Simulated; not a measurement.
# Electronic dielectric constant of cubic KMgF₃ under compression: three fixed-polarisability rules and the implied change of polarisability

KMgF₃ is a cubic perovskite, transparent far into the ultraviolet. Anyone who uses such a crystal under pressure needs to know how its refractive index follows its density. The usual rules treat the ions as dipoles of fixed polarisability that are merely packed closer together. Here they are tested on a uniform compression. The first attempt at the Lorentz-Lorenz value contains an error, which is found and corrected further on.

## From dipoles to three rules

Let each formula unit, of volume V, carry a polarisability α. In Gaussian units the polarisation is

P = (α/V) E_loc, with E_loc = E + bP.

The first approximation is to give the whole formula unit one α and one local field. With εE = E + 4πP, eliminating P gives

ε − 1 = 4π(α/V) / (1 − bα/V).

Lorentz's choice b = 4π/3 is exact for point dipoles on sites of cubic symmetry. The fluorine site in a perovskite lacks that symmetry, so here it is a second approximation. It leads to

(ε − 1)/(ε + 2) = 4πα/(3V).

With no local field, b = 0, the Drude form follows:

ε − 1 = 4πα/V.

The last approximation is to hold α fixed as V changes. Then V(ε − 1)/(ε + 2) is constant in the Lorentz-Lorenz rule, and V(ε − 1) in the Drude form. The Gladstone-Dale rule, which is empirical, keeps V(n − 1) constant, with n = √ε. The three agree to first order in ε − 1.

## The two volumes

| quantity | symbol | value | unit | origin |
| --- | --- | --- | --- | --- |
| volume per formula unit, reference cell | V_1 | 63.33 | Å³ | from the cell |
| electronic dielectric constant there, mean of the principal values (independent particles, no local fields) | ε_1 | 2.170 | – | computed [1] |
| volume per formula unit, scaled cell | V_2 | 59.53 | Å³ | from the cell |
| computed constant at the second volume, used only to infer the change of polarisability | ε_2 | 2.204 | – | computed [1] |
| least direct gap at the first volume | E(g,1) | 7.65 | eV | computed [1] |
| least direct gap at the second volume | E(g,2) | 8.14 | eV | computed [1] |

[1] Computed: unnamed code, DFT, PBE, plane-wave PAW, default files, scalar-relativistic, independent-particle optical response without local fields.

The dielectric constants and gaps are computed, with density-functional theory (PBE) and an independent-particle optical response without local fields. Starting structures of one or more of the runs came from the Crystallography Open Database. The rules take only ε₁ from the calculation; ε₂ is kept for the test.

## First attempt at Lorentz-Lorenz

The mass in the cell is fixed, so the ratio of densities is

ρ₂/ρ₁ = V₁/V₂ = 63.33 Å³ / 59.53 Å³ = 1.064.

The Clausius-Mossotti factor at the first volume is

x₁ = (ε₁ − 1)/(ε₁ + 2) = (2.170 − 1)/(2.170 + 2) = 0.2806.

It is carried to the second volume with the ratio just found:

x₂ = 0.2806 / 1.064 = 0.2637.

Solving x = (ε − 1)/(ε + 2) for ε gives

ε_LL = (1 + 2x₂)/(1 − x₂) = (1 + 2 × 0.2637)/(1 − 0.2637) = 2.074.

## The check, and the repair

This value lies below the starting 2.170, so the denser crystal would be the less polarisable medium. The formula forbids that. At fixed α, infinite dilution takes ε to 1, and ε rises steadily as V shrinks.

The fault is in x₂. The factor is proportional to the number of dipoles per volume, and constant Vx means x₂ = x₁V₁/V₂. The density ratio must multiply, not divide:

x₂ = 0.2806 × 1.064 = 0.2986

ε_LL = (1 + 2 × 0.2986)/(1 − 0.2986) = 2.277.

## The other two rules

The Drude form gives

ε_D = 1 + (ε₁ − 1)(ρ₂/ρ₁) = 1 + (2.170 − 1) × 1.064 = 2.245.

For Gladstone-Dale, n₁ − 1 = √2.170 − 1 = 0.4731, which becomes 0.4731 × 1.064 = 0.5034 at the second volume, so that

ε_GD = (1 + 0.5034)² = 2.260.

## The polarisability the calculation implies

The Lorentz-Lorenz relation can be turned round to extract α from each computed constant:

α₁ = 3V₁x₁/(4π) = 3 × 63.33 Å³ × 0.2806/(4π) = 4.242 Å³

α₂ = [3V₂/(4π)] (ε₂ − 1)/(ε₂ + 2) = 14.21 Å³ × (2.204 − 1)/(2.204 + 2) = 4.070 Å³.

If α varies as V^Λ, then

Λ = ln(α₂/α₁)/ln(V₂/V₁) = ln(4.070/4.242)/ln(59.53/63.33) = (−0.04139)/(−0.06188) = 0.67.

Λ = 0 would be the fixed dipole; Λ = 1 would keep α/V, and hence ε, unchanged. Since Λ is drawn from ε₂, it restates the miss of the Lorentz-Lorenz rule and is not a separate prediction.

| step | symbol | value | unit |
| --- | --- | --- | --- |
| ratio of densities | ρ_2/ρ_1 | 1.064 | – |
| Clausius-Mossotti factor at the first volume | x_1 | 0.2806 | – |
| scaled factor | x_2 | 0.2986 | – |
| Lorentz-Lorenz prediction | ε_LL | 2.277 | – |
| Drude-form prediction | ε_D | 2.245 | – |
| Gladstone-Dale prediction | ε_GD | 2.260 | – |
| polarisability at the first volume | α_1 | 4.242 | Å³ |
| polarisability implied at the second volume | α_2 | 4.070 | Å³ |
| exponent of the polarisability | Λ | 0.67 | – |

| quantity | model | reference value | unit | model less reference |
| --- | --- | --- | --- | --- |
| Lorentz-Lorenz, against the calculation at the second volume | 2.277 | 2.204 (a) | – | +0.073 (+3.3 %) |
| Drude form, against the calculation at the second volume | 2.245 | 2.204 (a) | – | +0.041 (+1.9 %) |
| Gladstone-Dale, against the calculation at the second volume | 2.260 | 2.204 (a) | – | +0.056 (+2.5 %) |

(a) Full calculation, as in [1].

## How large the miss really is

The percentages flatter the rules, because estimate and reference share the starting value ε₁. The quantity under test is the rise. The calculation gives 0.034, against 0.075 from the Drude form, 0.090 from Gladstone-Dale and 0.107 from Lorentz-Lorenz. The rules have the right sign but overstate the effect two to three times.

That the Drude form comes closest doesn't show that local fields are unimportant in KMgF₃. The reference itself omits them, so it can't choose between the rules. For the same reason α is an effective quantity, and Λ depends on the relation used to extract it. In the Drude form, ε − 1 rises by about 3 % while the density rises by about 6 %, so α falls by about 3 % and Λ is about one half. Either way, α shrinks on compression.

Λ also rests on a small difference: an error of 0.01 in ε₂ relative to ε₁ moves it by about 0.1. The calculation leaves out the self-energy, which would lower ε, and the electron-hole attraction, which would raise it; how evenly they cancel at the two volumes is open. To restore a fixed α in the Lorentz-Lorenz rule, however, ε₂ would have to be wrong relative to ε₁ by 0.073, twice the whole computed rise.

Internal rearrangement of the atoms is no candidate for the miss. In this cubic structure symmetry fixes every fractional position.

## What this says about KMgF₃

Most of the polarisability belongs to the fluoride ions, whose outer electrons are loosely held. The likely cause of the fall in α is that compression confines these electrons and raises the energies needed to excite them.

The computed gaps support the direction but not a simple proportionality. If N electrons per formula unit respond as oscillators with a mean excitation energy E_P, then α = Ne²ħ²/(mE_P²). With b = 0 this is Penn's form, ε − 1 ∝ 1/(V E_P²). A fall of α by about 3 % then needs E_P to rise by a little under 2 %. The least direct gap rises from 7.65 to 8.14 eV, about 6 %. Had the mean energy followed it, ε would have fallen under compression. In this picture, then, the least direct gap grows by a much larger fraction than the mean excitation energy that sets the dielectric constant.

For this compression, then, the calculation implies that α falls by 0.172 Å³, about 4 %, in the Lorentz-Lorenz sense. That loss cancels about two thirds of the effect of packing the dipoles closer. Held against this calculation, a fixed polarisability gives the right sign for the change in ε, but overstates its size two to three times.

Wall times in the study that this comes from, which may hold more runs than are used here (SCF and optical response, PBE, KMgF3, 5 atoms, k-mesh 6×6×6, cutoff 420 eV, dense mesh 6×6×6): 2 runs, 6 to 6.4 s each, on 4 threads of Intel Xeon Platinum 8375C at 2.90GHz (Ice Lake), shared host.
